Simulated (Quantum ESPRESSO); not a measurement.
# BN (P6_3/mmc): potentials for phonons, part 3 of 3

Wanted: the same phonon run on BN (P6_3/mmc) at several levels.

Quantum ESPRESSO 7.5; DFT LDA, scalar-relativistic, plane waves, PseudoDojo norm-conserving pseudopotentials.

So far, highest mode moved by the LO-TO term (cm⁻¹): step 8 (the LO-TO splitting (1 0 0)) 1621.

The database entry behind the starting cell differs from later determinations by our own check (about 0.3 % short, minor phase), so it need not match the best structure at ambient conditions.

**9. The LO-TO splitting (0 0 1)**

dynmat.in reads:

```
&input
   fildyn = 'g.dyn'
   asr = 'crystal'
   fileig = 'dynmat.eig'
   q(1) = 0.0
   q(2) = 0.0
   q(3) = 1.0
/
```

Launch:

```console
$ dynmat.x -in dynmat.in > dynmat.out
```

Output:

```text
[banners, grids, parts of the stress and lines that vanish by symmetry left out]
[banner, memory and clock lines left out]
Program DYNMAT v.7.5

     Reading Dynamical Matrix from file g.dyn
     ...Force constants read
     ...epsilon and Z* read
     Acoustic Sum Rule: || Z*(ASR) - Z*(orig)|| =    2.671327E-04
     Acoustic Sum Rule: ||dyn(ASR) - dyn(orig)||=    8.088033E-06

     Polarizability (A^3 units)
     multiply by 0.479933 for Clausius-Mossotti correction
        10.601952   -0.000000    0.000000
         0.000000   10.601952   -0.000000
         0.000000    0.000000    5.276990

     IR activities are in (D/A)^2/amu units

# mode   [cm-1]    [THz]      IR
    1     -0.00   -0.0000    0.0000
    2     -0.00   -0.0000    0.0000
[...]
11   1388.06   41.6131    0.0000
   12   1388.06   41.6131    0.0000

[end of the log left out, with the tail of the file of modes that dynmat.x writes under the same name]
```

Wall time 0.47 s (1 thread of Arm Neoverse V2, shared host).

This step gave:

| Item | Value |
| --- | --- |
| highest mode moved by the LO-TO term | 825.5 cm⁻¹ |

Zone-centre frequencies as printed; negative means imaginary. Modes:

| mode | frequency (cm⁻¹) |
| --- | --- |
| 1 | 0 |
| 2 | 0 |
| 3 | 0 |
| 4 | 55.14 |
| 5 | 55.14 |
| 6 | 128.4 |
| 7 | 816.4 |
| 8 | 825.5 |
| 9 | 1388 |
| 10 | 1388 |
| 11 | 1388 |
| 12 | 1388 |

The field moves one mode, from 750 to 826 cm⁻¹; the others stay.

**10. The LO-TO splitting (1 1 1)**

dynmat.in reads:

```
&input
   fildyn = 'g.dyn'
   asr = 'crystal'
   fileig = 'dynmat.eig'
   q(1) = 1.0
   q(2) = 1.0
   q(3) = 1.0
/
```

Launch:

```console
$ dynmat.x -in dynmat.in > dynmat.out
```

Output:

```text
[banners, grids, parts of the stress and lines that vanish by symmetry left out]
[banner, memory and clock lines left out]
Program DYNMAT v.7.5

     Reading Dynamical Matrix from file g.dyn
     ...Force constants read
     ...epsilon and Z* read
     Acoustic Sum Rule: || Z*(ASR) - Z*(orig)|| =    2.671327E-04
     Acoustic Sum Rule: ||dyn(ASR) - dyn(orig)||=    8.088033E-06

     Polarizability (A^3 units)
     multiply by 0.479933 for Clausius-Mossotti correction
        10.601952   -0.000000    0.000000
         0.000000   10.601952   -0.000000
         0.000000    0.000000    5.276990

     IR activities are in (D/A)^2/amu units

# mode   [cm-1]    [THz]      IR
    1      0.00    0.0000    0.0000
    2      0.00    0.0000    0.0000
[...]
11   1388.06   41.6131    0.0000
   12   1573.00   47.1573   54.8702

[end of the log left out, with the tail of the file of modes that dynmat.x writes under the same name]
```

Elapsed: 0.47 s, on 1 thread.

Numbers from this step:

* highest mode moved by the LO-TO term: 1573 cm⁻¹

Zone-centre frequencies as printed; negative means imaginary. Modes:

| mode | frequency (cm⁻¹) |
| --- | --- |
| 1 | 0 |
| 2 | 0 |
| 3 | 0 |
| 4 | 55.14 |
| 5 | 55.14 |
| 6 | 128.4 |
| 7 | 762.5 |
| 8 | 816.4 |
| 9 | 1388 |
| 10 | 1388 |
| 11 | 1388 |
| 12 | 1573 |

The field moves 2 modes; the highest of them now lies at 1573 cm⁻¹, where the highest that moved away lay at 1388.

**11. Relaxing the cell and atoms, LDA, GBRV ultrasoft**

The potential files change with the level, under the same file names as before.

This step: DFT LDA, scalar-relativistic, plane waves, GBRV ultrasoft pseudopotentials (Quantum ESPRESSO 7.5).

relax.in reads:

```
&control
   calculation = 'vc-relax'
   prefix = 'x'
   outdir = './tmp'
   pseudo_dir = './pseudo'
   tprnfor = .true.
   tstress = .true.
   forc_conv_thr = 2.0d-05
   etot_conv_thr = 1.0d-07
   nstep = 40
/
&system
   ibrav = 4
   celldm(1) = 4.70097169
   celldm(3) = 2.55931677
   nat = 4
   ntyp = 2
   ecutwfc = 45.0
   ecutrho = 270.0
   occupations = 'fixed'
   nbnd = 10
/
&electrons
   conv_thr = 1.0d-11
   mixing_beta = 0.7
   electron_maxstep = 100
/
&ions
/
&cell
   press_conv_thr = 0.2
/
ATOMIC_SPECIES
 B      10.8100  B.upf
 N      14.0070  N.upf
ATOMIC_POSITIONS crystal
 B      0.333333333   0.666666667   0.250000000
 B      0.666666667   0.333333333   0.750000000
 N      0.333333333   0.666666667   0.750000000
 N      0.666666667   0.333333333   0.250000000
K_POINTS automatic
 9 9 4 0 0 0
```

Launch:

```console
$ OMP_NUM_THREADS=1 mpirun -n 4 pw.x -nk 4 -in relax.in > relax.out
```

Output:

```text
[banners, grids, parts of the stress and lines that vanish by symmetry left out]
[banner, memory and clock lines left out]
Program PWSCF v.7.5

[...]
kinetic-energy cutoff     =      45.0000  Ry
     charge density cutoff     =     270.0000  Ry
     scf convergence threshold =      1.0E-11
[...]
energy convergence thresh.=      1.0E-07
     force convergence thresh. =      2.0E-05
     press convergence thresh. =      2.0E-01
     Exchange-correlation= SLA  PZ   NOGX NOGC
                           (   1   1   0   0   0   0   0)
[...]
24 Sym. Ops., with inversion, found (12 have fractional translation)
[...]
number of k points=    36
[...]
End of self-consistent calculation
[...]
highest occupied, lowest unoccupied level (ev):     5.0235    9.2285
!    total energy              =     -53.46808046 Ry
[...]
press convergence thresh. =      2.0E-01
     Exchange-correlation= SLA  PZ   NOGX NOGC
                           (   1   1   0   0   0   0   0)
[...]
24 Sym. Ops., with inversion, found (12 have fractional translation)
[...]
number of k points=    36
[...]
End of self-consistent calculation
[...]
highest occupied, lowest unoccupied level (ev):     4.7961    9.0084
!    total energy              =     -53.46824398 Ry
[...]
convergence has been achieved in  13 iterations
[...]
atom    1 type  1   force =    -0.00000000   -0.00000000   -0.00000000
     atom    2 type  1   force =     0.00000000    0.00000000   -0.00000000
     atom    3 type  2   force =    -0.00000000   -0.00000000    0.00000000
     atom    4 type  2   force =     0.00000000    0.00000000   -0.00000000
     Total force =     0.000000     Total SCF correction =     0.000000
[...]
total   stress  (Ry/bohr**3)                   (kbar)     P=       -0.20
[...]
XML data file, charge density, pseudopotentials, collected wavefunctions
```

Elapsed: 21 s, on 4 MPI ranks; 82 s of CPU time.

Relaxation path:

| step | energy less that of the first step (eV) | largest force (eV/Å) | pressure (GPa) | volume (Å³) |
| --- | --- | --- | --- | --- |
| 1 | 0.0000 | 0.0000 | 1.57 | 34.12 |
| 2 | -0.0002 | 0.0000 | -1.15 | 34.39 |
| 3 | -0.0009 | 0.0000 | 0.11 | 34.30 |
| 4 | -0.0011 | 0.0000 | 0.20 | 34.32 |
| 5 | -0.0012 | 0.0000 | 0.24 | 34.37 |
| 6 | -0.0014 | 0.0000 | 0.23 | 34.44 |
| 7 | -0.0016 | 0.0000 | 0.18 | 34.56 |
| 8 | -0.0018 | 0.0000 | 0.09 | 34.73 |
| 9 | -0.0018 | 0.0000 | 0.01 | 34.85 |
| 10 | -0.0018 | 0.0000 | 0.00 | 34.86 |
| 11 | -0.0022 | 0.0000 | -0.02 | 34.86 |

| conventional cell, symmetrised | before | after | change |
| --- | --- | --- | --- |
| a (Å) | 2.488 | 2.492 | +0.2 % |
| b (Å) | 2.488 | 2.492 | +0.2 % |
| c (Å) | 6.367 | 6.481 | +1.8 % |
| volume (Å³/atom) | 8.53 | 8.71 | +2.2 % |

The relaxed structure:

```
CELL_PARAMETERS angstrom
2.49201 0.00000 0.00000
-1.24601 2.15815 0.00000
0.00000 0.00000 6.48121
ATOMIC_POSITIONS crystal
B 0.33333 0.66667 0.25000
B 0.66667 0.33333 0.75000
N 0.33333 0.66667 0.75000
N 0.66667 0.33333 0.25000
```

Read from the output:

| Property | Result |
| --- | --- |
| volume per atom | 8.714 Å³ |
| pressure | -0.02 GPa |
| gap on the k-mesh | 4.212 eV |

The volume changes by +2.2 % from the cell with which this run began.

**12. Self-consistent run for the response, LDA, GBRV ultrasoft**

scf.in reads:

```
&control
   calculation = 'scf'
   prefix = 'x'
   outdir = './tmp'
   pseudo_dir = './pseudo'
   tprnfor = .true.
   tstress = .true.
/
&system
   ibrav = 4
   celldm(1) = 4.70922142
   celldm(3) = 2.60079499
   nat = 4
   ntyp = 2
   ecutwfc = 45.0
   ecutrho = 270.0
   occupations = 'fixed'
   nbnd = 10
/
&electrons
   conv_thr = 1.0d-12
   mixing_beta = 0.7
   electron_maxstep = 100
/
ATOMIC_SPECIES
 B      10.8100  B.upf
 N      14.0070  N.upf
ATOMIC_POSITIONS crystal
 B      0.333333333   0.666666667   0.250000000
 B      0.666666667   0.333333333   0.750000000
 N      0.333333333   0.666666667   0.750000000
 N      0.666666667   0.333333333   0.250000000
K_POINTS automatic
 9 9 4 0 0 0
```

Launch:

```console
$ OMP_NUM_THREADS=1 mpirun -n 4 pw.x -nk 4 -in scf.in > scf.out
```

Output:

```text
[banners, grids, parts of the stress and lines that vanish by symmetry left out]
[banner, memory and clock lines left out]
Program PWSCF v.7.5

[...]
kinetic-energy cutoff     =      45.0000  Ry
     charge density cutoff     =     270.0000  Ry
     scf convergence threshold =      1.0E-12
[...]
Exchange-correlation= SLA  PZ   NOGX NOGC
                           (   1   1   0   0   0   0   0)
[...]
24 Sym. Ops., with inversion, found (12 have fractional translation)
[...]
number of k points=    36
[...]
End of self-consistent calculation
[...]
highest occupied, lowest unoccupied level (ev):     4.7961    9.0084
!    total energy              =     -53.46824398 Ry
[...]
convergence has been achieved in  14 iterations
[...]
atom    1 type  1   force =     0.00000000    0.00000000    0.00000000
     atom    2 type  1   force =    -0.00000000    0.00000000    0.00000000
     atom    3 type  2   force =     0.00000000    0.00000000    0.00000000
     atom    4 type  2   force =     0.00000000   -0.00000000   -0.00000000
     Total force =     0.000000     Total SCF correction =     0.000000
[...]
total   stress  (Ry/bohr**3)                   (kbar)     P=       -0.20
[...]
XML data file, charge density, pseudopotentials, collected wavefunctions
```

It took 3.5 s on 4 MPI ranks; 14 s of CPU time.

**13. Linear response at Γ, LDA, GBRV ultrasoft**

It starts from a fresh copy of the ground state of step 12.

ph.in reads:

```
phonons
&inputph
   prefix = 'x'
   outdir = './tmp'
   fildyn = 'g.dyn'
   tr2_ph = 1.0d-18
   epsil = .true.
/
0.000000000000 0.000000000000 0.000000000000
```

Launch:

```console
$ OMP_NUM_THREADS=1 mpirun -n 4 ph.x -nk 4 -in ph.in > ph.out
```

Output:

```text
[banners, grids, parts of the stress and lines that vanish by symmetry left out]
[banner, memory and clock lines left out]
Program PHONON v.7.5

[...]
Exchange-correlation= PZ
                           (   1   1   0   0   0   0   0)
[...]
kinetic-energy cut-off    =      45.0000  Ry
     charge density cut-off    =     270.0000  Ry
     convergence threshold     =      1.0E-18
[...]
Exchange-correlation= PZ
                           (   1   1   0   0   0   0   0)
[...]
q = (   0.0000000   0.0000000   0.0000000 )
     25 Sym.Ops. (with q -> -q+G )
     G cutoff =  151.6709  (  17681 G-vectors)     FFT grid: ( 25, 25, 72)
     G cutoff =  101.1139  (   9515 G-vectors)  smooth grid: ( 24, 24, 54)
     number of k points=    36
[...]
Mode symmetry, D_6h(6/mmm) point group:
[...]
Dielectric constant
[...]
End of electric fields calculation
          Dielectric constant in cartesian axis
[...]
freq (    2) =      -0.279013 [THz] =      -9.306869 [cm-1]
     freq (    3) =      -0.279013 [THz] =      -9.306869 [cm-1]
     freq (    4) =       1.495816 [THz] =      49.895051 [cm-1]
     freq (    5) =       1.495816 [THz] =      49.895051 [cm-1]
     freq (    6) =       3.420965 [THz] =     114.111100 [cm-1]
     freq (    7) =      22.467303 [THz] =     749.428567 [cm-1]
     freq (    8) =      24.277318 [THz] =     809.804156 [cm-1]
     freq (    9) =      41.527076 [THz] =    1385.194163 [cm-1]
     freq (   10) =      41.527076 [THz] =    1385.194163 [cm-1]
     freq (   11) =      41.528083 [THz] =    1385.227737 [cm-1]
     freq (   12) =      41.528083 [THz] =    1385.227737 [cm-1]
[...]
Mode symmetry, D_6h(6/mmm) point group:
     freq (   1-   1) =        -12.6  [cm-1]   --> A_2u            I
     freq (   2-   3) =         -9.3  [cm-1]   --> E_1u            I
     freq (   4-   5) =         49.9  [cm-1]   --> E_2g            R
     freq (   6-   6) =        114.1  [cm-1]   --> B_1g
     freq (   7-   7) =        749.4  [cm-1]   --> A_2u            I
     freq (   8-   8) =        809.8  [cm-1]   --> B_1g
     freq (   9-  10) =       1385.2  [cm-1]   --> E_2g            R
     freq (  11-  12) =       1385.2  [cm-1]   --> E_1u            I
```

The job ended after 53 s (4 MPI ranks; 3.6 min of CPU time).

Numbers from this step:

- miss of the charge sum rule: 0.005740 e
- largest acoustic frequency at the zone centre before the sum rule: -12.61 cm⁻¹
- highest optical zone-centre mode (no LO-TO term): 1385 cm⁻¹
- lowest optical zone-centre mode: 49.9 cm⁻¹
- mean high-frequency dielectric constant: 4.225
- largest Born charge in size (third of the trace): 2.079 e

Born charge (rows field, columns displacement), before the sum rule (e), principal values of the symmetric part by kind of site:

| atom | atoms with these values | low | middle | high | mean |
| --- | --- | --- | --- | --- | --- |
| B1 | 2 | 0.81 | 2.71 | 2.71 | 2.08 |
| N3 | 2 | -2.71 | -2.71 | -0.82 | -2.08 |

In full for N3:

```
-2.71  0.00  0.00
 0.00 -2.71  0.00
 0.00  0.00 -0.82
```

The acoustic modes at Γ come out as far as 12.6 cm⁻¹ from zero, where they should vanish, a sizeable error of basis and grid; the Born charges miss their sum rule by 0.0057 e, which is good.

**14. Modes with the sum rule, LDA, GBRV ultrasoft**

dynmat.in reads:

```
&input
   fildyn = 'g.dyn'
   asr = 'crystal'
   fileig = 'dynmat.eig'
   lperm = .true.
/
```

Launch:

```console
$ dynmat.x -in dynmat.in > dynmat.out
```

Output:

```text
[banners, grids, parts of the stress and lines that vanish by symmetry left out]
[banner, memory and clock lines left out]
Program DYNMAT v.7.5

     Reading Dynamical Matrix from file g.dyn
     ...Force constants read
     ...epsilon and Z* read
     Acoustic Sum Rule: || Z*(ASR) - Z*(orig)|| =    4.630690E-03
     Acoustic Sum Rule: ||dyn(ASR) - dyn(orig)||=    2.493882E-04
     A direction for q was not specified:TO-LO splitting will be absent

     Polarizability (A^3 units)
     multiply by 0.481924 for Clausius-Mossotti correction
        10.827463    0.000000    0.000000
         0.000000   10.827463    0.000000
[...]
IR activities are in (D/A)^2/amu units

# mode   [cm-1]    [THz]      IR
    1     -0.00   -0.0000    0.0000
    2      0.00    0.0000    0.0000
[...]
11   1385.22   41.5279   55.4520
   12   1385.22   41.5279   55.4520

Electronic dielectric permittivity tensor (relative, adimensional)
[...]
... with zone-center polar mode contributions
[...]
0.000000    6.671710   -0.000000
         0.000000   -0.000000    3.416803

[end of the log left out, with the tail of the file of modes that dynmat.x writes under the same name]
```

The job ended after 0.47 s (1 thread).

Read from the output:

| Quantity | Value |
| --- | --- |
| mean static dielectric constant | 5.587 |

Unit eigenvectors of the mass-weighted matrix after the sum rule; no LO-TO term. Modes at Γ, with each element's share of the kinetic energy:

| mode | frequency (cm⁻¹) | B % | N % |
| --- | --- | --- | --- |
| 1 | 0.0 | 44 | 56 |
| 2 | 0.0 | 44 | 56 |
| 3 | 0.0 | 44 | 56 |
| 4 | 49.9 | 44 | 56 |
| 5 | 49.9 | 44 | 56 |
| 6 | 114.1 | 44 | 56 |
| 7 | 749.4 | 56 | 44 |
| 8 | 809.8 | 56 | 44 |
| 9 | 1385.2 | 56 | 44 |
| 10 | 1385.2 | 56 | 44 |
| 11 | 1385.2 | 56 | 44 |
| 12 | 1385.2 | 56 | 44 |

With LDA and GBRV ultrasoft the highest optical mode lies at 1385 cm⁻¹, -0.2 % from the first level, in a cell 2.2 % larger.

**15. Modes along a direction of q (0 0 1)**

dynmat.in reads:

```
&input
   fildyn = 'g.dyn'
   asr = 'crystal'
   fileig = 'dynmat.eig'
   q(1) = 0.0
   q(2) = 0.0
   q(3) = 1.0
/
```

Launch:

```console
$ dynmat.x -in dynmat.in > dynmat.out
```

Output:

```text
[banners, grids, parts of the stress and lines that vanish by symmetry left out]
[banner, memory and clock lines left out]
Program DYNMAT v.7.5

     Reading Dynamical Matrix from file g.dyn
     ...Force constants read
     ...epsilon and Z* read
     Acoustic Sum Rule: || Z*(ASR) - Z*(orig)|| =    4.630690E-03
     Acoustic Sum Rule: ||dyn(ASR) - dyn(orig)||=    2.493882E-04

     Polarizability (A^3 units)
     multiply by 0.481924 for Clausius-Mossotti correction
        10.827463    0.000000    0.000000
         0.000000   10.827463    0.000000
         0.000000   -0.000000    5.182140

     IR activities are in (D/A)^2/amu units

# mode   [cm-1]    [THz]      IR
    1     -0.00   -0.0000    0.0000
    2      0.00    0.0000    0.0000
[...]
11   1385.22   41.5279   55.4520
   12   1385.22   41.5279   55.4520

[end of the log left out, with the tail of the file of modes that dynmat.x writes under the same name]
```

Run time: 0.47 s. Hardware: 1 thread.

Numbers from this step:

```
highest mode moved by the LO-TO term : 818.0 cm⁻¹
```

Zone-centre frequencies as printed; negative means imaginary. Modes:

| mode | frequency (cm⁻¹) |
| --- | --- |
| 1 | 0 |
| 2 | 0 |
| 3 | 0 |
| 4 | 49.9 |
| 5 | 49.9 |
| 6 | 114.1 |
| 7 | 809.8 |
| 8 | 818 |
| 9 | 1385 |
| 10 | 1385 |
| 11 | 1385 |
| 12 | 1385 |

The field moves one mode, from 749 to 818 cm⁻¹; the others stay.

**16. All levels side by side**

Crystal sum rule. Levels:

| functional | potentials | ecutwfc (Ry) | k mesh | volume (Å³/atom) | pressure (GPa) | gap (eV) | optical mode 1 (cm⁻¹) | optical mode 2 (cm⁻¹) | optical mode 3 (cm⁻¹) | optical mode 4 (cm⁻¹) | optical mode 5 (cm⁻¹) | optical mode 6 (cm⁻¹) | optical mode 7 (cm⁻¹) | optical mode 8 (cm⁻¹) | optical mode 9 (cm⁻¹) | mean ε∞ | CPU time (s) |
| --- | --- | --- | --- | --- | --- | --- | --- | --- | --- | --- | --- | --- | --- | --- | --- | --- | --- |
| LDA | PseudoDojo norm-conserving | 72 | 9x9x4 | 8.53 | -0.05 | 4.239 | 55.14 | 55.14 | 128.4 | 749.5 | 816.4 | 1388 | 1388 | 1388 | 1388 | 4.251 | 356.8 |
| LDA | GBRV ultrasoft | 45 | 9x9x4 | 8.714 | -0.02 | 4.212 | 49.9 | 49.9 | 114.1 | 749.4 | 809.8 | 1385 | 1385 | 1385 | 1385 | 4.225 | 227.1 |

**17. Results**

```yaml
space_group_after_relaxation: P6_3/mmc
volume_per_atom: 8.53 Å³
gap_on_the_k_mesh: 4.24 eV
highest_optical_zone_centre_mode_no_lo_to_term: 1388 cm⁻¹
lowest_optical_zone_centre_mode: 55.1 cm⁻¹
highest_mode_moved_by_the_lo_to_term: 1621 cm⁻¹
mean_high_frequency_dielectric_constant: 4.25
largest_born_charge_in_size_third_of_the_trace: 2.09 e
mean_static_dielectric_constant: 5.65
imaginary_optical_modes_at_the_zone_centre_first_level_no_q_mesh_in_this_session: none
highest_listed_optical_mode_lda_with_pseudodojo_nc: 1388 cm⁻¹
highest_listed_optical_mode_lda_with_gbrv_ultrasoft: 1385 cm⁻¹
```

What this shows: Counted from their means, the levels span 2.1 % in volume and 0.2 % in the highest listed mode, with one functional throughout. Left out of this account: PBE with PseudoDojo NC, since it is gradient-corrected and no frozen-mode check or second program bears its response out. What is said of the levels holds for those shown. At the LDA level the optical modes of BN (P6_3/mmc) at the zone centre (no LO-TO term) run from 55 to 1388 cm⁻¹. Along the directions run, the highest mode that the macroscopic field moves lies at 1621 cm⁻¹. Lattice motion raises the mean dielectric constant from 4.251 to 5.651. Of the 9 optical modes, 4 are Raman active alone, 2 are silent and 3 are infrared active alone; inversion symmetry keeps the two sets apart. These are harmonic frequencies at zero temperature: anharmonic shifts and linewidths and thermal expansion are left out. The relaxation ran at 72 Ry, under the 84 Ry recommended for these files; the stress of so short a basis can leave the cell about one per cent too small. The LDA runs differ in the fit of the correlation energy, Perdew-Zunger in some and Perdew-Wang in others.

[Host names and launcher messages were left out of these logs when they were recorded.]

[Logs are printed without paths, hosts, clocks, repeated set-up lines and the standing remarks that a program may print on its own settings, such as how far it seeks lower states.]

[Hosts, paths, dates, database ids (printed as entryN), source tags and the programs' standing remarks are cut or masked in the printed files.]
